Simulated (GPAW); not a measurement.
# Cost against accuracy in the optics of KI

Aim: to see which settings the spectrum of KI depends on, and what each costs.

Calculated with GPAW 26.7.0; DFT, LDA, plane-wave PAW (GPAW data sets), scalar-relativistic, RPA, optical limit.

**1. Starting point**

Symmetry: Fm-3m, No. 225, cubic system. Conventional cell: a = 7.066 Å, b = 7.066 Å, c = 7.066 Å, α = 90.00°, β = 90.00°, γ = 90.00°. Nearest to I lie 6 K at 3.53 Å. K has 6 I at 3.53 Å nearest. Farther neighbours and most contacts between anions are not listed.

**2. Ground state**

First the ground state: is it a metal or has it a gap?

This step: DFT, LDA, plane-wave PAW (GPAW data sets), scalar-relativistic, ground state (GPAW 26.7.0).

File gs.py:

```python
from ase import Atoms
from ase.dft.bandgap import bandgap
from gpaw import GPAW, PW, FermiDirac

atoms = Atoms(['I', 'K'],
              cell=[[0.000000000000, 3.532775000000, 3.532775000000],
                    [3.532775000000, 0.000000000000, 3.532775000000],
                    [3.532775000000, 3.532775000000, 0.000000000000]],
              scaled_positions=[[0.500000000000, 0.500000000000, 0.500000000000],
                                [0.000000000000, 0.000000000000, 0.000000000000]],
              pbc=[True, True, True])
atoms.calc = GPAW(mode=PW(400), xc='LDA', kpts={'size': (6, 6, 6), 'gamma': True},
                  occupations=FermiDirac(0.05), maxiter=150, txt='gs.txt')
print('energy (eV)', atoms.get_potential_energy())
print('Fermi level (eV)', atoms.calc.get_fermi_level())
print('valence electrons', atoms.calc.get_number_of_electrons())
print('gap (eV)', bandgap(atoms.calc, output=None)[0])
print('direct gap (eV)', bandgap(atoms.calc, direct=True, output=None)[0])
atoms.calc.write('gs.gpw')
```

Command:

```sh
OMP_NUM_THREADS=1 python gs.py
```

Numbers of over 12 decimals in the logs are rounded to 6 here.

The log of the run:

```text
__  _  _
 | _ |_)|_||  |
 |__||  | ||/\| - 26.7.0

Versions:
  Python: 3.12.14
  ASE:    3.29.0
  Numpy:  2.5.5
  Scipy:  1.18.1
  Libxc:  7.0.0

Input parameters:
  mode=PW(ecut=400.0),
  kpts=MonkhorstPack(size=(6, 6, 6), gamma=True),
  maxiter=150,
  occupations=Occupations(name='fermi-dirac', width=0.05, fixmagmom=False),
  xc=XC(name='LDA')

Diagonalizing LCAO Hamiltonian
Converting LCAO to pw mode

[...]
|          1 |       -11.677 |     2.000 |
|          2 |       -11.677 |     2.000 |
[...]
|          7 |         0.206 |     2.000 |
|          8 |         3.821 |     0.000 |

Gap: 3.615 eV
Transition (v -> c):
  (s=0, k=0, n=7, [0.00, 0.00, 0.00]) -> (s=0, k=0, n=8, [0.00, 0.00, 0.00])
No difference between direct/indirect transitions

--- standard output ---
energy (eV) -6.279460
Fermi level (eV) 1.872143
valence electrons 16.0
gap (eV) 3.615188
direct gap (eV) 3.615188
[key lines of the parts left out:]
Converged in 8 steps
Free energy:      -6.279460
dipole moment: (-25.669008, -25.669008, -25.669008)  # |e|*Ang
```

Elapsed: 5.2 s, on 1 thread of Arm Neoverse V1, shared host; peak memory 0.14 GiB.

This step gave:

```
energy                 : -6.279 eV
Fermi energy           : 1.872 eV
gap on the k-mesh      : 3.615 eV
direct gap on the mesh : 3.615 eV
electrons              : 16
```

There is a gap, 3.62 eV on this mesh (points off the mesh can give less), so no carriers' term is needed.

**3. Bands for the response**

The response needs many more empty bands than the density does.

This step: DFT, LDA, plane-wave PAW (GPAW data sets), scalar-relativistic, bands at fixed density (GPAW 26.7.0).

File nscf.py:

```python
from ase.dft.bandgap import bandgap
from gpaw import GPAW, FermiDirac

calc = GPAW('gs.gpw').fixed_density(kpts={'size': (10, 10, 10), 'gamma': True}, nbands=56, convergence={'bands': 50},
                                    occupations=FermiDirac(0.001), txt='nscf.txt')
print('gap (eV)', bandgap(calc, output=None)[0])
print('direct gap (eV)', bandgap(calc, direct=True, output=None)[0])
print('top band over the Fermi level (eV)', min(calc.get_eigenvalues(kpt=k)[49] for k in range(len(calc.get_ibz_k_points()))) - calc.get_fermi_level())
calc.write('full.gpw', mode='all')
```

Command:

```sh
OMP_NUM_THREADS=1 python nscf.py
```

The log of the run:

```text
Diagonalizing LCAO Hamiltonian
Converting LCAO to pw mode
convergence criteria:
- Maximum integral of absolute [eigenst]ate change: 4e-08 eV^2 / valence electron
maximum number of iterations: 150

SCF iterations
|iter     |      energy | eigst |  dens |
|iter:   1||             | +3.79 |       |
|iter:   2||             | +2.53 |       |
|iter:   3||             | +1.43 |       |
[...]
|iter:  11||             | -6.29 |       |
|iter:  12||             | -7.01 |       |
|iter:  13||             | -7.51c|       |
SCF steps: 13
  __  _  _
 | _ |_)|_||  |
 |__||  | ||/\| - 26.7.0

Versions:
  Python: 3.12.14
  ASE:    3.29.0
  Numpy:  2.5.5
  Scipy:  1.18.1
  Libxc:  7.0.0

Input parameters:
  mode=PW(ecut=400.0),
  convergence={'bands': 50},
  gpts=array([24, 24, 24]),
  kpts=MonkhorstPack(size=(10, 10, 10), gamma=True),
  maxiter=150,
  nbands=56,
  occupations=Occupations(name='fermi-dirac', width=0.001, fixmagmom=False),
  parallel={},
  xc=XC(name='LDA')

--- standard output ---
gap (eV) 3.615188
direct gap (eV) 3.615188
top band over the Fermi level (eV) 29.541916
```

Elapsed: 1.7 min, on 1 thread; peak memory 0.22 GiB.

**4. Dielectric function, RPA**

Transitions between filled and empty bands, summed over the zone, give the optical response, so mesh, band count and broadening shape it.

The induced potential is part of this response.

This step: DFT, LDA, plane-wave PAW (GPAW data sets), scalar-relativistic, RPA, optical limit (GPAW 26.7.0).

File df.py:

```python
from gpaw.response.df import DielectricFunction

df = DielectricFunction('full.gpw', frequencies={'type': 'nonlinear', 'domega0': 0.03, 'omega2': 8},
                        ecut=80,
                        eta=0.2,
                        nbands=50,
                        txt='df.txt')
for direction in ['x']:
    df.get_dielectric_function(xc='RPA', direction=direction, filename=f'df_{direction}.csv')
```

Command:

```sh
OMP_NUM_THREADS=1 python df.py
```

The log of the run:

```text
Using integrator: PointIntegrator
NonLinearFrequencyDescriptor(from 0.000 to 62.066 eV, 492 points)
Nonperiodic BCs:  [False False False]
Using integrator: PointIntegrator
NonLinearFrequencyDescriptor(from 0.000 to 62.066 eV, 492 points)
Nonperiodic BCs:  [False False False]

Calculating chi0 body with:
    Ground state adapter containing:
    Number of spins: 1
    Number of kpoints: 1000
    Number of irreducible kpoints: 47
    Number of completely occupied states: 8
    Number of partially occupied states: 8

    Linear response parametrization:
    q_c: [0.0, 0.0, 0.0]
[...]
Calculating chi0 optical extensions with:
    Ground state adapter containing:
    Number of spins: 1
    Number of kpoints: 1000
    Number of irreducible kpoints: 47
    Number of completely occupied states: 8
    Number of partially occupied states: 8

    Linear response parametrization:
    Number of frequency points: 492
    Planewave cutoff: 80.0
    Number of bands: 50
    Number of planewaves: 137
    Broadening (eta): 0.2
Integrating chi0 head and wings.

Symmetries of q_c:
    Direct symmetries (Uq -> q): 48
    Indirect symmetries (TUq -> q): 0
In total 48 allowed symmetries.

47 groups of equivalent kpoints. 95.3% reduction.

Integral kind: spectral function wings
```

Wall time 18 s (1 thread); peak memory 0.63 GiB.

This step gave:

* electronic dielectric constant ε∞, mean over x, y and z (by symmetry where fewer were run): 2.733
* main peak of Im epsilon, first axis: 5.951 eV
* centre of weight of the strongest loss peak in the window: 11.13 eV

Values under the direct gap are tails of Lorentzian lines. The Im ε, E ∥ x by photon energy; read off at these points:

photon energy (eV), Im ε, E ∥ x and a bar:
```
     0.00       0.00 
     0.50       0.01 
     1.00       0.01 
     1.50       0.02 
     2.00       0.04 
     2.50       0.05 
     3.00       0.09 #
     3.50       0.20 ##
     4.00       0.60 #####
     4.50       0.95 ########
     5.00       1.40 ############
     5.50       2.51 #####################
     6.00       3.56 ##############################
     6.50       2.77 #######################
     7.00       2.15 ##################
     7.50       2.47 #####################
     7.79       2.71 #######################
     8.00       2.57 ######################
     8.50       2.36 ####################
     9.00       2.54 #####################
     9.28       2.76 #######################
     9.50       2.39 ####################
    10.00       1.36 ###########
    10.50       0.93 ########
    11.00       0.87 #######
    11.50       0.49 ####
    12.00       0.33 ###
    12.50       0.44 ####
    13.00       0.60 #####
    13.50       0.89 ########
    14.00       0.88 #######
    14.31       0.94 ########
    14.50       0.89 #######
    15.00       0.58 #####
    15.50       0.54 #####
    16.00       0.55 #####
    16.50       0.54 #####
    17.00       0.61 #####
    17.50       0.54 #####
    18.00       0.50 ####
    18.50       0.48 ####
    19.00       0.60 #####
    19.50       0.55 #####
```

The most distinct maxima of the Im ε, E ∥ x lie at 5.97, 7.79, 9.28 and 14.31 eV, the highest at 5.97 eV. 

**5. Tetrahedron sum**

Tetrahedron integration interpolates energies linearly between mesh points.

df.py: that of step 4 with these lines changed.

```diff
@@ -6,2 +6,3 @@
                         nbands=50,
+                        integrationmode='tetrahedron integration',
                         txt='df.txt')
```

Command:

```sh
OMP_NUM_THREADS=1 python df.py
```

The log of the run:

```text
Using integrator: TetrahedronIntegrator

--- standard output ---
[traceback left out]
ValueError: The ground state k-point grid does not include all vertices of the IBZ. Please use optimal_monkhorst_pack_grid(..., contains_ibz_vertices=True) from gpaw.bztools to generate your k-point grid.
```

Run time: 1.5 s. Hardware: 1 thread; peak memory 0.14 GiB.

The run ended with an error.

The program's message: “ValueError: The ground state k-point grid does not include all vertices of the IBZ. Please use optimal_monkhorst_pack_grid(..., contains_ibz_vertices=True) from gpaw.bztools to generate your k-point g …”

**6. Long-range kernel, α = 0.8 with scissors of 1.5 eV**

A model kernel that shifts strength to the edge, as excitons do.

This step: DFT, LDA, plane-wave PAW (GPAW data sets), scalar-relativistic, linear-response TDDFT with the long-range kernel, α = 0.8, optical limit (GPAW 26.7.0).

File df.py:

```python
from gpaw.response.df import DielectricFunction

df = DielectricFunction('full.gpw', frequencies={'type': 'nonlinear', 'domega0': 0.03, 'omega2': 8},
                        ecut=80,
                        eta=0.2,
                        nbands=50,
                        eshift=1.5,
                        txt='df.txt')
for direction in ['x']:
    df.get_dielectric_function(xc='LR0.8', direction=direction, filename=f'df_{direction}.csv')
```

Command:

```sh
OMP_NUM_THREADS=1 python df.py
```

The log of the run:

```text
Using integrator: PointIntegrator
NonLinearFrequencyDescriptor(from 0.000 to 62.066 eV, 492 points)
Nonperiodic BCs:  [False False False]
Using integrator: PointIntegrator
NonLinearFrequencyDescriptor(from 0.000 to 62.066 eV, 492 points)
Nonperiodic BCs:  [False False False]

Calculating chi0 body with:
    Ground state adapter containing:
    Number of spins: 1
    Number of kpoints: 1000
    Number of irreducible kpoints: 47
    Number of completely occupied states: 8
    Number of partially occupied states: 8

    Linear response parametrization:
    q_c: [0.0, 0.0, 0.0]
[...]
Calculating chi0 optical extensions with:
    Ground state adapter containing:
    Number of spins: 1
    Number of kpoints: 1000
    Number of irreducible kpoints: 47
    Number of completely occupied states: 8
    Number of partially occupied states: 8

    Linear response parametrization:
    Number of frequency points: 492
    Planewave cutoff: 80.0
    Number of bands: 50
    Number of planewaves: 137
    Broadening (eta): 0.2
Integrating chi0 head and wings.

Symmetries of q_c:
    Direct symmetries (Uq -> q): 48
    Indirect symmetries (TUq -> q): 0
In total 48 allowed symmetries.

47 groups of equivalent kpoints. 95.3% reduction.

Integral kind: spectral function wings
```

It took 18 s on 1 thread; peak memory 0.63 GiB.

Read-outs, printed or worked out from the files:

```
electronic dielectric constant ε∞, mean over x, y and z (by symmetry where fewer were run) : 2.650
main peak of Im epsilon, first axis                                                        : 7.238 eV
centre of weight of the strongest loss peak in the window                                  : 12.60 eV
```

The Im ε has structure finer than the step of the table below, so its rows give means over 1 eV, whole bins alone (the curve runs from 0 to 19.9 eV). Peaks (eV: height): base run 6.0: 3.57, 7.8: 2.71, 9.3: 2.76, 14.3: 0.935; long-range kernel, α = 0.8 with scissors of 1.5 eV 7.2: 4.64, 9.2: 2.92, 15.1: 0.957.

The runs together. Im ε against photon energy; means over each step:

| photon energy (eV) | base run | long-range kernel, α = 0.8 with scissors of 1.5 eV |
| --- | --- | --- |
| 1 | 0.0150 | 0.00951 |
| 2 | 0.0373 | 0.0214 |
| 3 | 0.101 | 0.0405 |
| 4 | 0.549 | 0.0832 |
| 5 | 1.49 | 0.376 |
| 6 | 3.24 | 1.35 |
| 7 | 2.26 | 3.76 |
| 8 | 2.49 | 3.04 |
| 9 | 2.57 | 2.66 |
| 10 | 1.46 | 2.47 |
| 11 | 0.819 | 2.00 |
| 12 | 0.378 | 0.901 |
| 13 | 0.633 | 0.480 |
| 14 | 0.904 | 0.466 |
| 15 | 0.636 | 0.868 |
| 16 | 0.549 | 0.805 |
| 17 | 0.585 | 0.547 |
| 18 | 0.495 | 0.578 |
| 19 | 0.574 | 0.546 |

ε∞ goes from 2.73 to 2.65, the main peak goes from 5.95 to 7.24 eV and the centre of weight of the strongest loss peak goes from 11.1 to 12.6 eV, at about the same cost with the bands' step included (this step alone took 18 s, against 18 s). Kernel and scissors change together here, so their effects are mixed.

**7. ALDA kernel**

ALDA on top of RPA lets exchange and correlation respond too.

This step: DFT, LDA, plane-wave PAW (GPAW data sets), scalar-relativistic, linear-response TDDFT with the ALDA kernel, optical limit (GPAW 26.7.0).

File df.py:

```python
from gpaw.response.df import DielectricFunction

df = DielectricFunction('full.gpw', frequencies={'type': 'nonlinear', 'domega0': 0.03, 'omega2': 8},
                        ecut=80,
                        eta=0.2,
                        nbands=50,
                        txt='df.txt')
for direction in ['x']:
    df.get_dielectric_function(xc='ALDA', direction=direction, filename=f'df_{direction}.csv')
```

Command:

```sh
OMP_NUM_THREADS=1 python df.py
```

The log of the run:

```text
Using integrator: PointIntegrator
NonLinearFrequencyDescriptor(from 0.000 to 62.066 eV, 492 points)
Nonperiodic BCs:  [False False False]
Using integrator: PointIntegrator
NonLinearFrequencyDescriptor(from 0.000 to 62.066 eV, 492 points)
Nonperiodic BCs:  [False False False]

Calculating chi0 body with:
    Ground state adapter containing:
    Number of spins: 1
    Number of kpoints: 1000
    Number of irreducible kpoints: 47
    Number of completely occupied states: 8
    Number of partially occupied states: 8

    Linear response parametrization:
    q_c: [0.0, 0.0, 0.0]
[...]
Calculating chi0 optical extensions with:
    Ground state adapter containing:
    Number of spins: 1
    Number of kpoints: 1000
    Number of irreducible kpoints: 47
    Number of completely occupied states: 8
    Number of partially occupied states: 8

    Linear response parametrization:
    Number of frequency points: 492
    Planewave cutoff: 80.0
    Number of bands: 50
    Number of planewaves: 137
    Broadening (eta): 0.2
Integrating chi0 head and wings.

Symmetries of q_c:
    Direct symmetries (Uq -> q): 48
    Indirect symmetries (TUq -> q): 0
In total 48 allowed symmetries.

47 groups of equivalent kpoints. 95.3% reduction.

Integral kind: spectral function wings
```

Wall time 23 s (1 thread); peak memory 1.5 GiB.

This step gave:

* electronic dielectric constant ε∞, mean over x, y and z (by symmetry where fewer were run): 2.957
* main peak of Im epsilon, first axis: 5.820 eV
* centre of weight of the strongest loss peak in the window: 10.91 eV

(Part 1 of 2 ends here.)

[Machine, clock and banner lines and Python warnings are left out of the logs.]

[Logs are printed without paths, hosts, clocks, repeated set-up lines and the standing remarks that a program may print on its own settings, such as how far it seeks lower states.]

[Hosts, paths, dates, database ids (printed as entryN), source tags and the programs' standing remarks are cut or masked in the printed files.]
